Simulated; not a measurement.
# Charge state −1 of V_S in CdS (P6_3mc), part 2 of 2

Wanted: the geometry of V_S at charge −1 in CdS (P6_3mc), and the states that it brings. We take a cell of 72 host atoms with 1 S taken out.

Plane-wave PAW DFT, r2SCAN; relaxation and single points of a defect supercell at fixed charge in a uniform background.

So far: The starting structure; Relaxing the atoms, r2SCAN.

### 3. Levels and charges at this geometry

Level of this step: plane-wave PAW DFT, r2SCAN; single point of a charged defect supercell on the structure relaxed with r2SCAN; PAW set soft_1.

The relaxed structure is kept and the sampling changed to a 2×2×2 shifted mesh. This run also reports how far each state near the gap is spread, and the spin density at the nuclei.

The sampling is now a 2×2×2 shifted mesh.

qm1_M1.point/input.yaml reads:

```yaml
crystal:
  checkpoint: "../qm1_M1.relax.run"
  host: checkpoint
total_charge: -1
basis:
  ecutwfc: 500
  xc_grid: 2
hamiltonian:
  xc: r2scan
  pseudopotentials: { kind: paw, paw: { folder: soft_1 } }
kpoints:
  mp_grid: { grid: [2, 2, 2], shift: [0.5, 0.5, 0.5] }
magnetization:
  spin_polarized: true
  initial_magnetization: 1
  spin_locking: { lock_magnetization: hard }
scf:
  occupations: { method: fermi_dirac, width: 0.01 }
  max_iter: 60
output:
  forces: true
  eigenvalues: true
  charged_corrections:
    epsilon: [6.29, 6.29, 6.38]
    static_epsilon: [9.82, 9.82, 10.49]
    defect_position: [0.555556, 0.444444, 0.438447]
  eigenstates: { localisation: true }
  populations: true
  efg: {}
checkpoint:
  read: "../qm1_M1.relax.run"
  write: "../qm1_M1.point.run"
  compress: false
  write_wavefunctions: false
  write_every: 100000
```

Run with:

```
$ dft run input.yaml --threads 6 --pin off --max-ram 37683MiB --backend cuda --events-out ev --progress --plain --runs-dir out
```

Numbers of over 12 decimals in the logs are rounded to 6 here.

The log of the run:

```text
[...]
crystal.checkpoint: the structure is that of <dir>, a `relax` run, at its step 11: its result, under r2scan at a charge of -1 e; 71 atoms read, 0 with a starting moment; crystal.structure_sha256 for this input is
Cd: output.efg is read without spin–orbit coupling, which moves field gradients at and beside such atoms by some per cent and up to a factor of two; PAW files take it under magnetization.noncollinear and magnetization.spin_orbit
[...]
concurrent solve slots: 4 of 6 are kept, ahead of what memory takes: no pass of the eigensolver takes more rounds on 4
[...]
GPU FFT provider: cuFFT
GPU libraries: cuBLAS 13.8.2, cuFFT 12.4.0, cuSOLVER 12.3.4
Crystal: 71 atoms, lattice volume = 1829.072 Å³
Basis set: ecut = 500 eV, 46549 PW (Γ), exchange–correlation on 192×192×200 points (8 copies of the dense FFT grid, shifted against one another)
Bands: 560, of which v1, the nominal top of the filled ones, is band 466 counted from 1 (465 counted from 0)
Symmetry: 1 space group operations
[...]
k-points: 4 of 8 (time reversal used)
[...]
Stability of the state it starts from, as read at its close in the collinear treatment: not read, because the mixer in use, unlike msr1, does not test its closes by its own steps (another_mixer); its run was given moments
Starting moments: Σ|m| = 1 μB on 71 of 71 sites; this step starts from the density that it was given
[...]
GPU buffer pool allocated for 921600 grid points (all kernels)
[...]
SCF iter  11: F=-329407.111317 eV  HF=-329407.111317 eV  |F-HF|=1.73e-8  |Δ(HF+E_count)|=   1.69e-7  Δρ=5.25e-7 (↑5.25e-7 ↓5.03e-7)  dr2=1.83e-8  dr2_τ=1.81e-10  dr2_m=3.69e-10  M=1.000 μB ∫|m|=1.119 μB  ethr=6.77e-12  ⟨swp⟩=4.2  Hψ=13518  notcnv=0
SCF 1 converged in 11 iterations: F = -329407.111317 eV  dr2 = 1.83e-8
[...]
this state was not tested for a lower state beside it, because the mixer in use, unlike msr1, does not test its closes by its own steps (another_mixer; see scf.mixing.algorithm and scf.lower_state_search)
SCF converged after 11 iterations
Magnetization: 1.0000 μB (466.0000 up, 465.0000 down)
Absolute magnetization: 1.1460 μB (∫|ρ↑−ρ↓|, with the PAW one-centre terms)
[...]
Per-site moments (μB) at R_I (Å): [(-0.00016603, 1.049098), (0.000353683, 1.051399), (0.025810, 1.049098), [... 68 left out ...]
Free energy (F): -329407.111317 eV
[...]
Internal energy: -329407.111317 eV  (E = F + TS)
E sigma→0 (E₀):  -329407.111317 eV
Fermi energy:    8.197538 (↑ 8.255514, ↓ 7.212066) eV
[...]
--- Forces (eV/Å), atoms counted from 1 ---
  atom   1  Cd    -0.00155336     0.01829586    -0.03607785
  atom   2  Cd     0.01856525    -0.00710419     0.00726697
  [... 8 atoms left out ...]
  atom  11  S     -0.01444584    -0.02769783    -0.00159713
  [... 18 atoms left out ...]
  atom  30  Cd     0.05372370    -0.00150533    -0.00968489
  [... 1 atom left out ...]
  atom  32  S      0.00384091    -0.01463877    -0.02444498
  atom  33  Cd     0.02650862    -0.01547012    -0.02111127
  [... 1 atom left out ...]
  atom  35  S      0.01317460    -0.00908817    -0.00398973
  [... 1 atom left out ...]
  atom  37  Cd     0.00550222     0.02387708     0.05609802
  [... 1 atom left out ...]
  atom  39  S     -0.00526391    -0.00910003     0.01122922
  [... 18 atoms left out ...]
  atom  58  S     -0.02045409     0.01961917    -0.00516275
  atom  59  S      0.01955077     0.03330605    -0.00693524
  [... 1 atom left out ...]
  atom  61  Cd    -0.00988011    -0.02106283     0.04237742
  [... 10 atoms left out ...]
  max |Σ_I F_I| component: 8.67e-4 eV/Å
--- PAW observables at the nuclei: V_zz in 10²¹ V/m², potentials from the cell's mean, atoms counted from 1 ---
  [... 20 lines on atoms farther from the defect left out ...]
  atom  11  S  V_zz =    +2.334361   η = 0.5231   by run symmetry: allowed
            electrostatic potential = -1632.892138 V   contact ρ = 19868.233353 e/Å³   contact ρ_s (e/Å³): all electrons -0.012268, valence -0.011935
  [... 36 lines on atoms farther from the defect left out ...]
  atom  30  Cd V_zz =    +4.557392   η = 0.9484   by run symmetry: allowed
[...]
atom  32  S  V_zz =    +1.965488   η = 0.8504   by run symmetry: allowed
[...]
atom  33  Cd V_zz =    -6.020551   η = 0.8775   by run symmetry: allowed
[...]
atom  35  S  V_zz =    +2.549813   η = 0.7804   by run symmetry: allowed
[...]
atom  37  Cd V_zz =    -5.180675   η = 0.5747   by run symmetry: allowed
[...]
atom  39  S  V_zz =    -2.393722   η = 0.7810   by run symmetry: allowed
[...]
atom  58  S  V_zz =    +2.376324   η = 0.3767   by run symmetry: allowed
[...]
atom  59  S  V_zz =    +2.347468   η = 0.7209   by run symmetry: allowed
[...]
atom  61  Cd V_zz =    +4.918325   η = 0.3145   by run symmetry: allowed
[...]
F Makov-Payne    = n/a  (the rows are of the electrons' constant alone; dft place-levels tells what screens the charge)
[...]
--- Band table (eV; the first three rows and the last of 8) ---
[...]
[... further k-points left out ...]
--- Löwdin populations: 71 sites ---
  site symbol       q [e]    m [muB]
     0     Cd     18.7131     0.0014
     1     Cd     18.7091     0.0010
  [... 8 atoms left out ...]
    10      S      7.1169     0.0006
  [... 18 atoms left out ...]
    29     Cd     18.9981     0.1199
  [... 1 atom left out ...]
    31      S      7.1174     0.0044
    32     Cd     19.0172     0.1031
  [... 1 atom left out ...]
    34      S      7.1250     0.0067
  [... 1 atom left out ...]
    36     Cd     19.0182     0.0917
  [... 1 atom left out ...]
    38      S      7.1210     0.0203
  [... 18 atoms left out ...]
    57      S      7.1204     0.0057
    58      S      7.1211     0.0044
  [... 1 atom left out ...]
    60     Cd     18.9996     0.1489
  [... 10 atoms left out ...]
  spilling = 0.007454 (of n_electrons = 931.000000)
```

Elapsed: 38 s, on 1 × NVIDIA H100 80GB HBM3 with 6 threads of AMD EPYC 7R13 (Zen 3), shared host; peak memory 5.9 GiB.

In the SCF lines HF is the Harris–Foulkes energy and dr2 the Hartree energy of the density residual, in eV; the loop may stop once dr2 is under the threshold and the program's other checks hold. Hψ counts applications of the Hamiltonian.

Under r2SCAN at a 2×2×2 shifted mesh the largest force component on this structure is 0.06 eV/Å.

From eigenstates.tsv, first k-point; energies on the run's zero. The participation number counts the atoms that a state is spread over, of 71; bands count from 0.

```
spin  band  energy (eV)  occupation  participation  largest share on  share
down   459        5.764        1.00           44.3               S11   0.04
down   460        5.794        1.00           43.1               S58   0.05
down   461        5.836        1.00           41.7               S39   0.05
down   462        5.924        1.00           46.1               S66   0.04
down   463        5.965        1.00           49.3               S51   0.03
down   464        6.101        1.00           18.9              Cd33   0.11
down   465        8.315        0.00           14.1              Cd61   0.16
down   466        8.942        0.00           19.4              Cd37   0.16
down   467        9.046        0.00           25.0              Cd30   0.12
down   468        9.168        0.00           44.9              Cd33   0.07
down   469        9.650        0.00           55.3              Cd37   0.04
  up   460        5.784        1.00           43.9               S11   0.05
  up   461        5.828        1.00           42.2               S39   0.05
  up   462        5.908        1.00           47.6               S66   0.04
  up   463        5.945        1.00           50.3               S28   0.03
  up   464        6.003        1.00           34.2              Cd33   0.06
  up   465        7.852        1.00           11.6              Cd61   0.17
  up   466        8.877        0.00           20.1              Cd37   0.15
  up   467        9.011        0.00           23.2              Cd30   0.12
  up   468        9.110        0.00           53.1              Cd61   0.05
  up   469        9.634        0.00           56.0              Cd10   0.04
  up   470        9.727        0.00           55.9              Cd68   0.04
```

Under r2SCAN at the first k-point of a 2×2×2 shifted mesh, the highest filled state is spin up, spread over 12 of 71 atoms, and the lowest empty one, 0.46 eV above it, is spin down, spread over 14 of 71 atoms.

Löwdin populations of the atoms near the centre, and their excess over far atoms of the same element, which can also hold differences between inequivalent host sites (the log counts sites from 0):

```
atom  distance from the centre (Å)  electrons  excess
Cd33                          1.95     19.017   0.308
Cd37                          1.96     19.018   0.309
Cd30                          2.06     18.998   0.289
Cd61                          2.14     19.000   0.290
 S59                          3.90      7.121   0.000
 S32                          3.91      7.117  -0.004
 S35                          3.97      7.125   0.004
 S11                          3.98      7.117  -0.004
```

The largest moments in the atoms' spheres: Cd61 0.06, Cd30 0.05, Cd33 0.05, Cd37 0.05, S28 0.04, S66 0.03 μB.

Contact couplings A = (2/3) μ0 ge μB gN μN ρs / (2S h), for each element's most abundant magnetic isotope:

```
atom  isotope  distance from the centre (Å)  contact spin density (e/Å³)  A (MHz)
Cd61    111Cd                          2.14                         14.6  -2062.0
Cd30    111Cd                          2.06                         12.3  -1729.5
Cd33    111Cd                          1.95                         10.7  -1513.5
Cd37    111Cd                          1.96                         9.18  -1295.9
Cd22    111Cd                          6.40                         1.42   -199.9
Cd26    111Cd                          6.38                         1.33   -187.2
Cd45    111Cd                          6.41                         1.26   -178.0
Cd13    111Cd                          5.85                        0.654    -92.2
Cd60    111Cd                          5.91                        0.576    -81.2
 S28      33S                          4.15                        0.963     49.0
```

From the caveats of place-levels on the r2SCAN run of this state at a 2×2×2 shifted mesh, each cut to its opening words:

- charge −1 (1 μB): it parts from the run at its places by a charge that spreads by about 2.2 Å along one vector (1.9 Å or more is wide), by its potential at epsilon [6.29, 6.29, [...]
- charge −1 (1 μB): a band-filling correction moves a carrier to the host's band edge, which changes its energy by -0.264 eV
- charge −1 (1 μB): its displacements don't fall off away from the defect: farther atoms stand 0.046 Å off the host's places
- charge −1 (1 μB): flagged: stability check not made

### 4. Outcome

```yaml
charge: −1
total_moment: 1.00 μB, locked in the input
energy_gained_in_the_first_finished_relaxation_of_this_state_as_set_up: 1.89 eV, from the randomly displaced start
largest_displacement_from_the_ideal_sites: 0.65 Å
atoms_nearest_to_the_centre: Cd 1.95, Cd 1.96, Cd 2.06, Cd 2.14, S 3.90, S 3.91 Å
highest_filled_state_at_the_first_k_point: spin up, spread over 12 of 71 atoms
lowest_empty_state_at_the_first_k_point: 0.46 eV above it, spin down, spread over 14 of 71 atoms
```

At charge −1 the cell relaxes by 1.89 eV from its start (a figure that depends in part on that start) in its first finished relaxation; after the last one (r2SCAN) atoms stand up to 0.65 Å from the ideal sites; at the first k-point the highest filled state is spread over 12 of 71 atoms and the lowest empty one lies 0.46 eV above it. place-levels (r2SCAN) holds charge −1 at 1 μB, and puts (0/−1) at 1.98 eV (with band filling) above the valence top, with a gap of 1.63 eV. The energy fell by 1.887 eV from the randomly displaced start; against the sites as typed, Cd33 ends farthest off, by 0.65 Å, once the mean shift is taken out. Against a neutral run at the same places, place-levels reads the difference in charge as wide (2.25 Å where it is widest against the cell, wide from 1.87 Å); the carrier so read can be that of either run. Under r2SCAN at a 2×2×2 shifted mesh, the place-levels run that reads this state adds a band-filling term of -0.26 eV, which it does where it finds carriers beyond a band edge of the host. Limits: r2SCAN makes the gap too small and tends to spread out bound carriers; spin–orbit coupling, which can matter with heavy atoms, is left out.

[Logs are printed without paths, hosts, clocks, repeated set-up lines and the standing remarks that a program may print on its own settings, such as how far it seeks lower states.]

[Hosts, paths, dates, database ids (printed as entryN), source tags and the programs' standing remarks are cut or masked in the printed files.]

[A defect's name tells the site on which it was built; relaxed atoms can leave that site.]

[For some hosts the program warned that the k-mesh of the response run may be too coarse for force constants and the static dielectric constant; such warnings are not shown here.]
